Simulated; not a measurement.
## The hydrogen on a lattice site H_Br in KBr (Fm-3m) at charge −1

How does the lattice of KBr (Fm-3m) respond to H_Br at charge −1, and which states lie at the filling edge? The model is a cell of 54 host atoms with 1 Br taken out and 1 H put in.

Method: plane-wave PAW DFT, PBEsol; relaxation and single points of a defect supercell at fixed charge in a uniform background.

### 1. Starting point

The cell holds 54 atoms: 27 K, 26 Br and 1 H. Cell: a = 13.895 Å, b = 13.895 Å, c = 13.895 Å, α = 60.0°, β = 60.0°, γ = 60.0°. It derives from KBr (space group Fm-3m). Nearest the centre at fractional (0.500, 0.500, 0.500): H28 at 0.00 Å, K51 at 3.27 Å, K47 at 3.27 Å, K35 at 3.27 Å, K45 at 3.27 Å, K29 at 3.27 Å, K33 at 3.27 Å, Br10 at 4.63 Å. The cell carries charge −1.

Structure file:

```xyz
54
Lattice="0.0000 9.8249 9.8249 9.8249 0.0000 9.8249 9.8249 9.8249 0.0000" Properties=species:S:1:pos:R:3 pbc="T T T"
K     0.0000    0.0000    0.0000
Br    3.2750    3.2750    3.2750
K     3.2750    3.2750    0.0000
Br    6.5499    6.5499    3.2750
K     6.5499    6.5499    0.0000
Br    9.8249    9.8249    3.2750
K     3.2750    0.0000    3.2750
Br    6.5499    3.2750    6.5499
K     6.5499    3.2750    3.2750
Br    9.8249    6.5499    6.5499
K     9.8249    6.5499    3.2750
Br   13.0999    9.8249    6.5499
K     6.5499    0.0000    6.5499
Br    9.8249    3.2750    9.8249
K     9.8249    3.2750    6.5499
Br   13.0999    6.5499    9.8249
K    13.0999    6.5499    6.5499
Br   16.3748    9.8249    9.8249
K     0.0000    3.2750    3.2750
Br    3.2750    6.5499    6.5499
K     3.2750    6.5499    3.2750
Br    6.5499    9.8249    6.5499
K     6.5499    9.8249    3.2750
Br    9.8249   13.0999    6.5499
K     3.2750    3.2750    6.5499
Br    6.5499    6.5499    9.8249
K     6.5499    6.5499    6.5499
H     9.8249    9.8249    9.8249
K     9.8249    9.8249    6.5499
Br   13.0999   13.0999    9.8249
K     6.5499    3.2750    9.8249
Br    9.8249    6.5499   13.0999
K     9.8249    6.5499    9.8249
Br   13.0999    9.8249   13.0999
K    13.0999    9.8249    9.8249
Br   16.3748   13.0999   13.0999
K     0.0000    6.5499    6.5499
Br    3.2750    9.8249    9.8249
K     3.2750    9.8249    6.5499
Br    6.5499   13.0999    9.8249
K     6.5499   13.0999    6.5499
Br    9.8249   16.3748    9.8249
K     3.2750    6.5499    9.8249
Br    6.5499    9.8249   13.0999
K     6.5499    9.8249    9.8249
Br    9.8249   13.0999   13.0999
K     9.8249   13.0999    9.8249
Br   13.0999   16.3748   13.0999
K     6.5499    6.5499   13.0999
Br    9.8249    9.8249   16.3748
K     9.8249    9.8249   13.0999
Br   13.0999   13.0999   16.3748
K    13.0999   13.0999   13.0999
Br   16.3748   16.3748   16.3748
```

Known beforehand: the electronic dielectric constant, 2.62, and the static one, 5.31, from a response run on this crystal (DFPT, PBEsol) at that run's own cell.

The cell's shortest repeat is 13.9 Å.

The total moment is held at 1 μB.

### 2. Relaxation, PBEsol

Random displacements of about 0.05 Å break the site symmetry at the start, so that the relaxation can reach a distorted minimum if there is one. Forces are taken at one point at (¼, ¼, ¼). The cell holds 1 electron more than the neutral one, with a uniform background that keeps it neutral on the whole. The electron count is odd, so at least one spin is unpaired; this run locks the moment at 1 μB.

qm1_M1.relax/input.yaml

```yaml
crystal:
  lattice:
    - [0.0, 3.27496591, 3.27496591]
    - [3.27496591, 0.0, 3.27496591]
    - [3.27496591, 3.27496591, 0.0]
  atoms:
    - { symbol: K, position: [0.0, 0.0, 0.0] }
    - { symbol: Br, position: [0.5, 0.5, 0.5] }
  supercell: [3, 3, 3]
  defects: [{ substitution: { at: 27, symbol: H } }]
total_charge: -1
basis:
  ecutwfc: 420
  xc_grid: 2
hamiltonian:
  xc: pbesol
  pseudopotentials: { kind: paw, paw: { folder: soft_1 }, xc_functional: pbe }
kpoints:
  mp_grid: { grid: [1, 1, 1], shift: [0.25, 0.25, 0.25] }
magnetization:
  spin_polarized: true
  initial_magnetization: 1
  spin_locking: { lock_magnetization: hard }
scf:
  occupations: { method: fixed }
  max_iter: 80
output:
  forces: true
  charged_corrections: { epsilon: 2.62, static_epsilon: 5.31 }
relax:
  f_tol: 0.02
  max_steps: 80
  random_displacement: { amplitude: 0.05, seed: 2289 }
checkpoint:
  write: "../qm1_M1.relax.run"
  compress: false
  write_wavefunctions: true
  write_every: 100000
```

Command:

```sh
$ dft run input.yaml --threads 8 --pin off --max-ram 15073MiB --backend cpu --events-out ev --progress --plain --runs-dir out
```

Numbers of over 12 decimals in the logs are rounded to 6 here.

The log of the run:

```text
[... repeated set-up lines and file paths are left out, and long positions are rounded to six places ...]
Engine: dft, aarch64-unknown-linux-gnu
Pseudopotentials: kind: paw
Pseudopotential: K, paw, valence charge 9, recommended cutoff 420 eV (normal), soft_1/K.paw
Pseudopotential: Br, paw, valence charge 7, recommended cutoff 420 eV (normal), soft_1/Br.paw
Pseudopotential: H, paw, valence charge 1, recommended cutoff 420 eV (normal), soft_1/H.paw
Functional definition: PBEsol
  exchange = pbesol_x
  correlation = pbesol_c
Crystal: 54 atoms, lattice volume = 1896.768 Å³
Basis set: ecut = 420 eV, 37117 PW (Γ), exchange–correlation on 192×192×192 points (8 copies of the dense FFT grid, shifted against one another)
Bands: 268, of which v1, the nominal top of the filled ones, is band 214 counted from 1 (213 counted from 0)
Symmetry: 1 space group operations
k-points: 1
Non-local potential: K, projectors of the file, l = 0: 3, l = 1: 2, l = 2: 2
Non-local potential: Br, projectors of the file, l = 0: 2, l = 1: 2, l = 2: 2
Non-local potential: H, projectors of the file, l = 0: 2, l = 1: 1
PAW form: soft (Blöchl's): semilocal exchange-correlation on the pseudo side does not see the compensation charge
PAW frozen core: K, regenerated for the run's functional, and the local potential with it (the file was generated under x = pbe(κ = 0.804, μ = 0.219515), c = pbe(β = 0.066725))
PAW frozen core: Br, regenerated for the run's functional, and the local potential with it (the file was generated under x = pbe(κ = 0.804, μ = 0.219515), c = pbe(β = 0.066725))
PAW one-centre angular grid: K, 110 points (default); XC on 64 Gauss nodes
PAW one-centre angular grid: Br, 110 points (default); XC on 64 Gauss nodes
PAW one-centre angular grid: H, 110 points (default); XC on 64 Gauss nodes
Initial density: superposition of atomic densities (chi_scale 0.1, normalization cell, long waves kept (reshape's long-wave potential 0.21 eV rms))
Starting moments: Σ|m| = 1 μB on 54 of 54 sites
Initial wavefunctions: pseudopotential atomic-orbital guess
Functional: x = pbesol(κ = 0.804, μ = 0.123457), c = pbesol(β = 0.046)
SCF iter   1: F=—  HF=-112200.742531 eV  |F-HF|=—  |Δ(HF+E_count)|=         —  Δρ=1.80e-2 (↑1.76e-2 ↓1.80e-2)  dr2=4.54e1  dr2_m=4.77e-3  M=1.000 μB ∫|m|=1.000 μB  β_m=0.30  ethr=3.10e-3  ⟨swp⟩=5.0  Hψ=1548  notcnv=0  defer=102
preconditioner: auto → Resta (q_TF=auto, 2.128 Å⁻¹)  ε∞=3.6  [insulator: Δε(μ)=0.419 eV  Ē_g=6.716 eV  n_scr=330 (ndim 8)  ℏωp=10.8 eV  f_vac=0.000  ε∞_Penn≈3.6]
spin=Collinear: Resta preconditioning applied to the charge; magnetization (m = ρ↑ − ρ↓) channel mixes plain (no charge-response kernel on spin).
SCF iter   2: F=—  HF=-112189.445288 eV  |F-HF|=—  |Δ(HF+E_count)|=    1.13e1  Δρ=1.07e-2 (↑1.03e-2 ↓1.07e-2)  dr2=1.80e1  dr2_m=2.44e-3  M=1.000 μB ∫|m|=1.002 μB  β_m=0.54  ethr=3.10e-3  ⟨swp⟩=4.0  Hψ=1013  notcnv=0  defer=102
SCF iter   3: F=—  HF=-112182.020337 eV  |F-HF|=—  |Δ(HF+E_count)|=    7.42e0  Δρ=2.73e-3 (↑2.67e-3 ↓2.73e-3)  dr2=8.38e-1  dr2_m=2.18e-4  M=1.000 μB ∫|m|=1.029 μB  β_m=0.77  ethr=3.10e-3  ⟨swp⟩=3.0  Hψ=1433  notcnv=0  defer=104
SCF iter   4: F=—  HF=-112181.914547 eV  |F-HF|=—  |Δ(HF+E_count)|=   1.06e-1  Δρ=4.90e-4 (↑4.79e-4 ↓4.90e-4)  dr2=3.65e-2  dr2_m=1.04e-5  M=1.000 μB ∫|m|=1.047 μB  β_m=0.79  ethr=1.96e-4  ⟨swp⟩=5.5  Hψ=800  notcnv=0  defer=106
SCF iter   5: F=—  HF=-112181.931108 eV  |F-HF|=—  |Δ(HF+E_count)|=   1.66e-2  Δρ=1.97e-4 (↑1.97e-4 ↓1.91e-4)  dr2=4.50e-3  dr2_m=4.12e-6  M=1.000 μB ∫|m|=1.051 μB  β_m=0.89  ethr=8.55e-6  ⟨swp⟩=5.0  Hψ=610  notcnv=0  defer=106
SCF iter   6: F=—  HF=-112181.935997 eV  |F-HF|=—  |Δ(HF+E_count)|=   4.89e-3  Δρ=4.54e-5 (↑4.54e-5 ↓4.02e-5)  dr2=1.50e-4  dr2_m=8.46e-7  M=1.000 μB ∫|m|=1.053 μB  β_m=0.94  ethr=1.05e-6  ⟨swp⟩=5.0  Hψ=1218  notcnv=0  defer=105
SCF iter   7: F=—  HF=-112181.936258 eV  |F-HF|=—  |Δ(HF+E_count)|=   2.61e-4  Δρ=1.31e-5 (↑1.30e-5 ↓1.31e-5)  dr2=1.39e-5  dr2_m=3.71e-8  M=1.000 μB ∫|m|=1.053 μB  β_m=0.94  ethr=3.52e-8  ⟨swp⟩=2.5  Hψ=913  notcnv=0  defer=105
SCF iter   8: F=-112181.936279 eV  HF=-112181.936278 eV  |F-HF|=9.32e-7  |Δ(HF+E_count)|=   1.97e-5  Δρ=2.60e-6 (↑2.60e-6 ↓2.55e-6)  dr2=6.04e-7  dr2_m=2.54e-9  M=1.000 μB ∫|m|=1.053 μB  ethr=2.34e-9  ⟨swp⟩=4.0  Hψ=1346  notcnv=0
SCF 1 converged in 8 iterations: F = -112181.936279 eV  dr2 = 6.04e-7
  greatest PAW one-centre occupation: 0.987 electrons in one spin orbital (limit 2), on the K atom at site 42 (counted from 0), in its partial waves of l = 0
relax step   1: F+E_penalty+E_count = -112181.93627900 eV  Δ(F+E_penalty+E_count) = +0.000e0 eV  max|allowed force component| = 2.507e-1 eV/Å  Δτ_max = 0.0000 Å  (8 SCF iters, dr2 threshold 1.00e-5 eV, accepted)
[... the SCF cycles and remarks between the steps are left out from here to the last step ...]
relax step   2: F+E_penalty+E_count = -112182.10849924 eV  Δ(F+E_penalty+E_count) = -1.722e-1 eV  max|allowed force component| = 7.385e-2 eV/Å  Δτ_max = 0.1385 Å  (6 SCF iters, dr2 threshold 3.93e-6 eV, accepted)
SCF iter   1: F=—  HF=-112182.151723 eV  |F-HF|=—  |Δ(HF+E_count)|=         —  Δρ=5.52e-4 (↑5.21e-4 ↓5.52e-4)  dr2=3.54e-2  dr2_m=7.26e-6  M=1.000 μB ∫|m|=1.052 μB  β_m=0.30  ethr=1.50e-4  ⟨swp⟩=6.0  Hψ=1037  notcnv=0  defer=104
SCF iter   2: F=—  HF=-112182.145043 eV  |F-HF|=—  |Δ(HF+E_count)|=   6.68e-3  Δρ=3.54e-4 (↑3.36e-4 ↓3.54e-4)  dr2=1.60e-2  dr2_m=3.90e-6  M=1.000 μB ∫|m|=1.052 μB  β_m=0.59  ethr=8.28e-6  ⟨swp⟩=2.5  Hψ=586  notcnv=0  defer=105
SCF iter   3: F=—  HF=-112182.140275 eV  |F-HF|=—  |Δ(HF+E_count)|=   4.77e-3  Δρ=1.08e-4 (↑1.08e-4 ↓1.04e-4)  dr2=5.48e-4  dr2_m=2.70e-7  M=1.000 μB ∫|m|=1.052 μB  β_m=0.79  ethr=3.74e-6  ⟨swp⟩=4.0  Hψ=838  notcnv=0  defer=105
SCF iter   4: F=—  HF=-112182.140269 eV  |F-HF|=—  |Δ(HF+E_count)|=   5.57e-6  Δρ=4.78e-5 (↑4.75e-5 ↓4.78e-5)  dr2=3.07e-4  dr2_m=9.65e-8  M=1.000 μB ∫|m|=1.052 μB  β_m=0.70  ethr=1.28e-7  ⟨swp⟩=2.0  Hψ=866  notcnv=0  defer=105
SCF iter   5: F=—  HF=-112182.140193 eV  |F-HF|=—  |Δ(HF+E_count)|=   7.66e-5  Δρ=2.16e-5 (↑2.16e-5 ↓2.11e-5)  dr2=6.29e-5  dr2_m=3.39e-8  M=1.000 μB ∫|m|=1.052 μB  β_m=0.85  ethr=7.20e-8  ⟨swp⟩=2.5  Hψ=760  notcnv=0  defer=104
SCF iter   6: F=—  HF=-112182.139734 eV  |F-HF|=—  |Δ(HF+E_count)|=   4.59e-4  Δρ=2.20e-6 (↑2.20e-6 ↓2.05e-6)  dr2=7.20e-7  dr2_m=1.04e-9  M=1.000 μB ∫|m|=1.052 μB  β_m=0.92  ethr=1.47e-8  ⟨swp⟩=2.0  Hψ=857  notcnv=0  defer=104
SCF iter   7: F=-112182.139734 eV  HF=-112182.139734 eV  |F-HF|=8.60e-9  |Δ(HF+E_count)|=   1.94e-8  Δρ=4.05e-7 (↑4.05e-7 ↓3.93e-7)  dr2=1.96e-8  dr2_m=2.60e-11  M=1.000 μB ∫|m|=1.052 μB  ethr=2.34e-11  ⟨swp⟩=5.5  Hψ=1722  notcnv=0
SCF 3 converged in 7 iterations: F = -112182.139734 eV  dr2 = 1.96e-8
relax step   3: F+E_penalty+E_count = -112182.13973410 eV  Δ(F+E_penalty+E_count) = -3.123e-2 eV  max|allowed force component| = 1.447e-2 eV/Å  Δτ_max = 0.0552 Å  (7 SCF iters, accepted)
NSCF: frozen V_eff on 1 k-points
the search or the solves at the SCF's close seem to have found levels that the self-consistency loop had missed (the run counts 2). By its estimate they hold under 1e-12 electrons; where the run keeps them, the occupations were computed again with them
SCF converged after 7 iterations
Stability checked in part: among states of this total moment the steps that led to this state did not find it unstable. No probe was made; neither looks for a lower state of another moment (fixed_total_moment; see scf.lower_state_search)
Magnetization: 1.0000 μB (214.0000 up, 213.0000 down)
Absolute magnetization: 1.0554 μB (∫|ρ↑−ρ↓|, with the PAW one-centre terms)
Spin contamination: 0.0004 ħ² per cell (⟨S²⟩ above its minimum at these occupations)
Per-site moments (μB) at R_I (Å): [(0.00691615, 1.367955), (0.00183948, 1.348333), (0.00553417, 1.349039), [... 51 left out ...]
Free energy (F): -112182.139734 eV
Harris-Foulkes:  -112182.139734 eV  (|F-HF|=8.60e-9)
Internal energy: -112182.139734 eV  (E = F + TS)
E sigma→0 (E₀):  -112182.139734 eV
Fermi energy:    5.520838 (↑ 5.520838, ↓ 2.395614) eV
--- Per-component energies (eV) ---
  E_band       = -3576.998655
  E_kinetic    = 10333.667929
  E_local      = -21896.841714  (includes V_loc(G=0)·N_el)
  E_nonlocal   = 1718.297601
  E_hartree    = 7261.042290
  E_xc         = -8709.509731
  E_vxc        = -7307.301790  (∫ρ·V_xc dr)
  E_paw        = -79568.175251  (= ΣΔE_a)
  E_vpaw       = -946.903950  (= ΣTr[D̂ρ^β])
  E_aug_tail   = -0.000941  (compensation charges beyond the density's cutoff)
  E_ewald      = -21325.931863
  E_core_change = 5.311946  (= ΣΔE_core)
  E_smearing   = -0.000000  (= −TS)
  E_closure    = -0.000000  (closes the sum)
  E_deformation_potential = -9.474670  (in the stress; not in F)
  Σ components = -112182.139734   (vs F -112182.139734, Δ=0.00e0)
--- Forces (eV/Å), atoms counted from 1 ---
  atom   1  K      0.00346486     0.00035791    -0.00183045
  atom   2  Br     0.00075195    -0.00337117    -0.00154440
  [... 25 atoms left out ...]
  atom  28  H     -0.00049188     0.00071938    -0.00075144
  atom  29  K     -0.00210694    -0.00355021     0.01336345
  [... 3 atoms left out ...]
  atom  33  K     -0.00239791     0.01184435    -0.00164529
  [... 1 atom left out ...]
  atom  35  K     -0.01127491     0.00108606     0.00114086
  [... 4 atoms left out ...]
  atom  40  Br    -0.00040445     0.00272635    -0.00089305
  [... 3 atoms left out ...]
  atom  44  Br    -0.00233427    -0.00245319     0.00173999
  atom  45  K      0.00789041    -0.00216713    -0.00013243
  atom  46  Br     0.00368362     0.00006211     0.00093030
  atom  47  K      0.00029741    -0.01019335     0.00175048
  [... 3 atoms left out ...]
  atom  51  K      0.00028410    -0.00010729    -0.01446773
  [... 3 atoms left out ...]
  max |Σ_I F_I| component: 4.59e-5 eV/Å
--- Charged-cell corrections in eV (Makov–Payne, q = -1.000 e, ε = 5.310) ---
  F (periodic)     = -112182.139734  (uncorrected; the corrections below are reported, never added to it)
  E_corr1          = +0.316370  (monopole, q²α_M/2εL)
  F Makov-Payne    = -112181.823364  (F + E_corr1; no measured alignment; for a localised charge, not one spread in a band: unchecked)
  no potential alignment in this run, which stands beside a crystal: run the host's input off dft write-host-input, and read the two finished runs by dft place-levels (neither reads a slab, a wire or a sheet, whose cell leaves a vacuum)
--- Band table (eV) ---
  k-point 0 ↑: bands = ["-26.6266", "-26.6236", "-26.6234", "-26.6223", [... 260 left out ...] "8.7636", "8.8409", "9.0087", "9.0092"]
  k-point 0 ↓: bands = ["-26.6244", "-26.6215", "-26.6213", "-26.6202", [... 260 left out ...] "8.8250", "8.8948", "9.0551", "9.0555"]
--- Relaxed structure (3 steps of the walk, 3 accepted, 0 SCFs on fresh bases) ---
  F+E_penalty+E_count = -112182.13973410 eV   max|allowed force component| = 1.447e-2 eV/Å
  atoms:
    - { symbol: K, position: [-4.5817691217391225e-5, -7.832974926939549e-5, -0.000120] }
    - { symbol: Br, position: [0.166683, 0.166430, 0.166870] }
    [... 25 atoms left out ...]
    - { symbol: H, position: [0.499750, 0.499964, 0.500151] }
    - { symbol: K, position: [0.340152, 0.340592, 0.659599] }
    [... 3 atoms left out ...]
    - { symbol: K, position: [0.340218, 0.659114, 0.340986] }
    [... 1 atom left out ...]
    - { symbol: K, position: [0.340553, 0.659343, 0.659378] }
    [... 4 atoms left out ...]
    - { symbol: Br, position: [0.831334, 0.168237, 0.500173] }
    [... 3 atoms left out ...]
    - { symbol: Br, position: [0.831565, 0.499719, 0.168762] }
    - { symbol: K, position: [0.658769, 0.340820, 0.341177] }
    - { symbol: Br, position: [0.831550, 0.499527, 0.500174] }
    - { symbol: K, position: [0.658916, 0.340705, 0.659469] }
    [... 3 atoms left out ...]
    - { symbol: K, position: [0.659413, 0.659360, 0.340823] }
    [... 3 atoms left out ...]
```

It took 2.6 min on 8 threads of Arm Neoverse N1, shared host; peak memory 5.1 GiB; 18 min of CPU time.

Step by step:

| step | energy less that of the first step (eV) | largest force component (eV/Å) |
| --- | --- | --- |
| 1 | 0.0000 | 0.2507 |
| 2 | -0.1722 | 0.0738 |
| 3 | -0.2035 | 0.0145 |

The atoms that moved most (Å, from the sites as typed, ahead of the random displacement, the mean shift of all atoms taken out):

| atom | dx | dy | dz | length |
| --- | --- | --- | --- | --- |
| K45 | 0.150 | 0.000 | 0.000 | 0.150 |
| K47 | 0.001 | -0.146 | 0.000 | 0.146 |
| K35 | -0.145 | 0.000 | 0.003 | 0.145 |
| K33 | 0.000 | 0.143 | -0.003 | 0.144 |
| K29 | 0.001 | -0.002 | 0.142 | 0.142 |
| K51 | 0.001 | 0.003 | -0.139 | 0.139 |
| Br6 | -0.002 | 0.002 | 0.050 | 0.050 |
| Br50 | 0.000 | -0.003 | -0.046 | 0.046 |

The largest force component ends at 0.0145 eV/Å, within the tolerance of 0.02 eV/Å. The energy fell by 0.20 eV, counted from the randomly displaced start.

Neighbours of H28 at the end:

| atom | distance (Å) |
| --- | --- |
| K45 | 3.125 |
| K47 | 3.129 |
| K35 | 3.130 |
| K33 | 3.131 |
| K29 | 3.134 |
| K51 | 3.135 |
| Br32 | 4.604 |
| Br22 | 4.605 |
| Br30 | 4.606 |
| Br34 | 4.606 |
| Br26 | 4.606 |
| Br24 | 4.607 |
| Br16 | 4.607 |
| Br12 | 4.607 |
| Br46 | 4.607 |
| Br44 | 4.607 |

(Part 1 of 2 ends here.)

[Logs are printed without paths, hosts, clocks, repeated set-up lines and the standing remarks that a program may print on its own settings, such as how far it seeks lower states.]

[Hosts, paths, dates, database ids (printed as entryN), source tags and the programs' standing remarks are cut or masked in the printed files.]

[A defect's name tells the site on which it was built; relaxed atoms can leave that site.]

[For some hosts the program warned that the k-mesh of the response run may be too coarse for force constants and the static dielectric constant; such warnings are not shown here.]
